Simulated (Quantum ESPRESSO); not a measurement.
# Li2O (Fm-3m): modes at Γ and the response to a field

Which modes does Li2O (Fm-3m) have at the zone centre?

Program: Quantum ESPRESSO 7.5. Level of theory: DFT LDA, scalar-relativistic, plane waves, PseudoDojo norm-conserving pseudopotentials. Results are calculated unless marked as measured.

**What experiment says.**

“Metastable Cation-Disordered Niobium Tungsten Oxides as Li-ion Battery Anode Materials” (2023, arxiv:2306.08735) reports for Li2O, antifluorite, by Raman spectroscopy (reference compound, spectrum in the supplementary information): Raman mode (T2g) about 520 cm⁻¹ [reference compound quoted in passing for comparison; spectrum shown only in the …].

## Step 1: Starting point

It takes space group Fm-3m (No. 225, cubic). Conventional cell: a = 4.610 Å, b = 4.610 Å, c = 4.610 Å, α = 90.00°, β = 90.00°, γ = 90.00°. Nearest to Li lie 4 O at 2.00 Å. Nearest to O lie 8 Li at 2.00 Å. Farther neighbours and most contacts between anions are not listed.

## Step 2: A probe with smearing

Before anything dear is run, a loose run with smearing shows whether this is a metal and how far the cell is from rest.

The input, probe.in:

```
&CONTROL
  calculation = 'scf'
  prefix      = 'x'
  outdir      = './tmp'
  pseudo_dir  = './pseudo'
  tprnfor     = .true.
  tstress     = .true.
  verbosity   = 'high'
/
&SYSTEM
  ibrav       = 2
  celldm(1)   = 8.71163743
  nat         = 3
  ntyp        = 2
  ecutwfc     = 92.0
  occupations = 'smearing'
  smearing    = 'gaussian'
  degauss     = 0.01
/
&ELECTRONS
  conv_thr         = 1.0d-07
  mixing_beta      = 0.7
  electron_maxstep = 100
/
ATOMIC_SPECIES
 Li      6.9400  Li.upf
 O      15.9990  O.upf
ATOMIC_POSITIONS crystal
 Li     0.750000000   0.750000000   0.750000000
 Li     0.250000000   0.250000000   0.250000000
 O      0.000000000   0.000000000   0.000000000
K_POINTS automatic
 6 6 6 0 0 0
```

Started as:

```console
> OMP_NUM_THREADS=1 mpirun -n 4 pw.x -nk 4 -in probe.in > probe.out
```

Output:

```text
[banners, grids, parts of the stress and lines that vanish by symmetry left out]
Program PWSCF v.7.5
     bravais-lattice index     =            2
     lattice parameter (alat)  =       8.7116  a.u.
[...]
kinetic-energy cutoff     =      92.0000  Ry
     charge density cutoff     =     368.0000  Ry
     scf convergence threshold =      1.0E-07
[...]
Exchange-correlation= SLA  PW   NOGX NOGC
                           (   1   4   0   0   0   0   0)
[...]
48 Sym. Ops., with inversion, found
[...]
(     0          1          0      )
                  (     0          0          1      )
[...]
(  0.0000000  1.0000000  0.0000000 )
                  (  0.0000000  0.0000000  1.0000000 )
[...]
(     1          0         -1      )
                  (     0          0         -1      )
[...]
(     0          1         -1      )
                  (     0          1          0      )
[...]
( -1.0000000  0.0000000  0.0000000 )
                  (  0.0000000  1.0000000  0.0000000 )
[...]
number of k points=    16  Gaussian smearing, width (Ry)=  0.0100
[...]
End of self-consistent calculation
[...]
the Fermi energy is     3.6562 ev
!    total energy              =     -61.75121401 Ry
[...]
convergence has been achieved in   7 iterations
[...]
atom    1 type  1   force =     0.00000000   -0.00000000    0.00000000
     atom    2 type  1   force =    -0.00000000    0.00000000   -0.00000000
     atom    3 type  2   force =     0.00000000    0.00000000    0.00000000
[...]
Total force =     0.000000     Total SCF correction =     0.000000
[...]
total   stress  (Ry/bohr**3)                   (kbar)     P=      -63.59
[...]
XML data file, charge density, pseudopotentials, collected wavefunctions

   JOB DONE.
```

Wall time 2.4 s (4 MPI ranks of Intel Xeon 6975P-C (Granite Rapids), shared host).

Numbers from this step:

* volume per atom: 8.164 Å³
* pressure: -6.359 GPa
* gap on the k-mesh: 4.840 eV

A gap of 4.8 eV opens on this mesh, so the crystal is taken as an insulator; the start stands at -6.4 GPa.

## Step 3: Relaxation

The relaxation runs at a cutoff a fifth above that of the response, since stress converges more slowly with the basis than frequencies do. Forces and stress are brought to rest with tight thresholds.

The input, relax.in:

```
&CONTROL
  calculation   = 'vc-relax'
  prefix        = 'x'
  outdir        = './tmp'
  pseudo_dir    = './pseudo'
  tprnfor       = .true.
  tstress       = .true.
  forc_conv_thr = 2.0d-05
  etot_conv_thr = 1.0d-07
  nstep         = 40
/
&SYSTEM
  ibrav       = 2
  celldm(1)   = 8.71163743
  nat         = 3
  ntyp        = 2
  ecutwfc     = 110
  occupations = 'fixed'
  nbnd        = 8
/
&ELECTRONS
  conv_thr         = 1.0d-11
  mixing_beta      = 0.7
  electron_maxstep = 100
/
&IONS
/
&CELL
  press_conv_thr = 0.2
/
ATOMIC_SPECIES
 Li      6.9400  Li.upf
 O      15.9990  O.upf
ATOMIC_POSITIONS crystal
 Li     0.750000000   0.750000000   0.750000000
 Li     0.250000000   0.250000000   0.250000000
 O      0.000000000   0.000000000   0.000000000
K_POINTS automatic
 8 8 8 0 0 0
```

Started as:

```console
> OMP_NUM_THREADS=1 mpirun -n 4 pw.x -nk 4 -in relax.in > relax.out
```

Output:

```text
[banners, grids, parts of the stress and lines that vanish by symmetry left out]
[banner, memory and clock lines left out]
Program PWSCF v.7.5

[...]
kinetic-energy cutoff     =     110.0000  Ry
     charge density cutoff     =     440.0000  Ry
     scf convergence threshold =      1.0E-11
[...]
energy convergence thresh.=      1.0E-07
     force convergence thresh. =      2.0E-05
     press convergence thresh. =      2.0E-01
     Exchange-correlation= SLA  PW   NOGX NOGC
                           (   1   4   0   0   0   0   0)
[...]
48 Sym. Ops., with inversion, found
[...]
number of k points=    29
[...]
End of self-consistent calculation
[...]
highest occupied, lowest unoccupied level (ev):     2.4691    7.3098
!    total energy              =     -61.75122651 Ry
[...]
convergence has been achieved in  11 iterations
[...]
atom    1 type  1   force =    -0.00000000   -0.00000000    0.00000000
     atom    2 type  1   force =     0.00000000    0.00000000    0.00000000
     atom    3 type  2   force =    -0.00000000   -0.00000000   -0.00000000
     Total force =     0.000000     Total SCF correction =     0.000000
[...]
total   stress  (Ry/bohr**3)                   (kbar)     P=      -63.34
[...]
number of bfgs steps    =   0
[...]
CELL_PARAMETERS (alat=  8.71163743)
[...]
ATOMIC_POSITIONS (crystal)
Li               0.7500000000        0.7500000000        0.7500000000
Li               0.2500000000        0.2500000000        0.2500000000
O                0.0000000000       -0.0000000000        0.0000000000
[...]
New effective cutoffs (rho, wfc):  448.65  112.39
[...]
End of self-consistent calculation
[...]
highest occupied, lowest unoccupied level (ev):     2.6910    7.5915
!    total energy              =     -61.75308534 Ry
[...]
convergence has been achieved in   6 iterations
[...]
atom    1 type  1   force =    -0.00000000   -0.00000000   -0.00000000
     atom    2 type  1   force =     0.00000000   -0.00000000    0.00000000
     atom    3 type  2   force =     0.00000000    0.00000000    0.00000000
     Total force =     0.000000     Total SCF correction =     0.000000
[...]
total   stress  (Ry/bohr**3)                   (kbar)     P=      -39.55
[...]
number of bfgs steps    =   1
[...]
CELL_PARAMETERS (alat=  8.71163743)
[...]
ATOMIC_POSITIONS (crystal)
Li               0.7500000000        0.7500000000        0.7500000000
[...]
New effective cutoffs (rho, wfc):  463.66  116.15
[...]
End of self-consistent calculation
[...]
highest occupied, lowest unoccupied level (ev):     3.0448    8.0350
!    total energy              =     -61.75408264 Ry
[...]
convergence has been achieved in   9 iterations
[...]
atom    1 type  1   force =    -0.00000000   -0.00000000    0.00000000
     atom    2 type  1   force =    -0.00000000    0.00000000    0.00000000
     atom    3 type  2   force =     0.00000000    0.00000000   -0.00000000
     Total force =     0.000000     Total SCF correction =     0.000000
[...]
total   stress  (Ry/bohr**3)                   (kbar)     P=        3.26
[...]
number of bfgs steps    =   2
[...]
CELL_PARAMETERS (alat=  8.71163743)
[...]
ATOMIC_POSITIONS (crystal)
[...]
New effective cutoffs (rho, wfc):  462.52  115.86
[...]
End of self-consistent calculation
[...]
highest occupied, lowest unoccupied level (ev):     3.0178    8.0013
!    total energy              =     -61.75408841 Ry
[...]
convergence has been achieved in   5 iterations
[...]
atom    1 type  1   force =    -0.00000000   -0.00000000   -0.00000000
     atom    2 type  1   force =     0.00000000    0.00000000   -0.00000000
     atom    3 type  2   force =     0.00000000   -0.00000000   -0.00000000
     Total force =     0.000000     Total SCF correction =     0.000000
[...]
total   stress  (Ry/bohr**3)                   (kbar)     P=       -0.23
[...]
number of bfgs steps    =   3
[...]
CELL_PARAMETERS (alat=  8.71163743)
[...]
ATOMIC_POSITIONS (crystal)
[...]
New effective cutoffs (rho, wfc):  462.60  115.88
[...]
End of self-consistent calculation
[...]
highest occupied, lowest unoccupied level (ev):     3.0195    8.0035
!    total energy              =     -61.75408844 Ry
[...]
convergence has been achieved in   4 iterations
[...]
atom    1 type  1   force =     0.00000000    0.00000000   -0.00000000
     atom    2 type  1   force =    -0.00000000   -0.00000000    0.00000000
     atom    3 type  2   force =     0.00000000   -0.00000000    0.00000000
     Total force =     0.000000     Total SCF correction =     0.000000
[...]
total   stress  (Ry/bohr**3)                   (kbar)     P=       -0.00
[...]
bfgs converged in   5 scf cycles and   4 bfgs steps
[...]
End of BFGS Geometry Optimization
     Final enthalpy           =     -61.7540884388 Ry
     File ./tmp/x.bfgs deleted, as requested
[...]
CELL_PARAMETERS (alat=  8.71163743)
[...]
ATOMIC_POSITIONS (crystal)
[...]
Li               0.2500000000        0.2500000000        0.2500000000
O                0.0000000000       -0.0000000000       -0.0000000000
[...]
Final scf calculation at the relaxed structure.
[...]
kinetic-energy cutoff     =     110.0000  Ry
     charge density cutoff     =     440.0000  Ry
     scf convergence threshold =      1.0E-13
[...]
press convergence thresh. =      2.0E-01
     Exchange-correlation= SLA  PW   NOGX NOGC
                           (   1   4   0   0   0   0   0)
[...]
48 Sym. Ops., with inversion, found
[...]
number of k points=    29
[...]
End of self-consistent calculation
[...]
highest occupied, lowest unoccupied level (ev):     3.0195    8.0035
!    total energy              =     -61.75408629 Ry
[...]
convergence has been achieved in  13 iterations
[...]
atom    1 type  1   force =     0.00000000    0.00000000   -0.00000000
     atom    2 type  1   force =    -0.00000000   -0.00000000    0.00000000
     atom    3 type  2   force =    -0.00000000   -0.00000000   -0.00000000
     Total force =     0.000000     Total SCF correction =     0.000000
[...]
total   stress  (Ry/bohr**3)                   (kbar)     P=        0.01
[...]
XML data file, charge density, pseudopotentials, collected wavefunctions
```

Elapsed: 14 s, on 4 MPI ranks; 55 s of CPU time.

The steps of the relaxation:

```csv
step,energy less that of the first step (eV),largest force (eV/Å),pressure (GPa),volume (Å³)
1,0.0000,0.0000,-6.33,24.49
2,-0.0253,0.0000,-3.95,23.71
3,-0.0389,0.0000,0.33,22.57
4,-0.0389,0.0000,-0.02,22.65
5,-0.0389,0.0000,0.00,22.65
6,-0.0389,0.0000,0.00,22.65
```

```csv
"conventional cell, symmetrised",before,after,change
a (Å),4.610,4.491,-2.6 %
b (Å),4.610,4.491,-2.6 %
c (Å),4.610,4.491,-2.6 %
volume (Å³/atom),8.16,7.55,-7.5 %
```

The relaxed structure:

```xyz
3
Lattice="-2.2455 0.0000 2.2455 0.0000 2.2455 2.2455 -2.2455 2.2455 0.0000" Properties=species:S:1:pos:R:3 pbc="T T T"
Li   -3.3683    3.3683    3.3683
Li   -1.1228    1.1228    1.1228
O     0.0000    0.0000    0.0000
```

The last row of the table of steps is pw.x's closing run on a basis chosen anew for the final cell, so its energy can jump.

Read from the output:

* volume per atom: 7.549 Å³
* pressure: 0.001 GPa
* gap on the k-mesh: 4.984 eV

The volume changes by -7.5 % from the cell with which this run began.

## Step 4: Ground state

Perturbation theory inherits every error of the wavefunctions, so the threshold is set near the limit of the arithmetic. With a gap, occupations are fixed, which also allows the response to an electric field.

The input, scf.in:

```
&CONTROL
  calculation = 'scf'
  prefix      = 'x'
  outdir      = './tmp'
  pseudo_dir  = './pseudo'
  tprnfor     = .true.
  tstress     = .true.
/
&SYSTEM
  ibrav       = 2
  celldm(1)   = 8.48690945
  nat         = 3
  ntyp        = 2
  ecutwfc     = 92.0
  occupations = 'fixed'
  nbnd        = 8
/
&ELECTRONS
  conv_thr         = 1.0d-12
  mixing_beta      = 0.7
  electron_maxstep = 100
/
ATOMIC_SPECIES
 Li      6.9400  Li.upf
 O      15.9990  O.upf
ATOMIC_POSITIONS crystal
 Li     0.750000000   0.750000000   0.750000000
 Li     0.250000000   0.250000000   0.250000000
 O      0.000000000   0.000000000   0.000000000
K_POINTS automatic
 8 8 8 0 0 0
```

Started as:

```console
> OMP_NUM_THREADS=1 mpirun -n 4 pw.x -nk 4 -in scf.in > scf.out
```

Output:

```text
[banners, grids, parts of the stress and lines that vanish by symmetry left out]
[banner, memory and clock lines left out]
Program PWSCF v.7.5

[...]
kinetic-energy cutoff     =      92.0000  Ry
     charge density cutoff     =     368.0000  Ry
     scf convergence threshold =      1.0E-12
[...]
Exchange-correlation= SLA  PW   NOGX NOGC
                           (   1   4   0   0   0   0   0)
[...]
48 Sym. Ops., with inversion, found
[...]
number of k points=    29
[...]
End of self-consistent calculation
[...]
highest occupied, lowest unoccupied level (ev):     3.0196    8.0035
!    total energy              =     -61.75407661 Ry
[...]
convergence has been achieved in  12 iterations
[...]
atom    1 type  1   force =     0.00000000    0.00000000    0.00000000
     atom    2 type  1   force =     0.00000000    0.00000000   -0.00000000
     atom    3 type  2   force =     0.00000000    0.00000000    0.00000000
     Total force =     0.000000     Total SCF correction =     0.000000
[...]
total   stress  (Ry/bohr**3)                   (kbar)     P=       -0.02
[...]
XML data file, charge density, pseudopotentials, collected wavefunctions
```

Run time: 3.1 s. Hardware: 4 MPI ranks.

Numbers from this step:

```
pressure : -0.002 GPa
```

The cell stands at -0.002 GPa, close enough for phonons.

[end of part 1 of 4]

[Host names and launcher messages were left out of these logs when they were recorded.]

[Logs are printed without paths, hosts, clocks, repeated set-up lines and the standing remarks that a program may print on its own settings, such as how far it seeks lower states.]

[Hosts, paths, dates, database ids (printed as entryN), source tags and the programs' standing remarks are cut or masked in the printed files.]
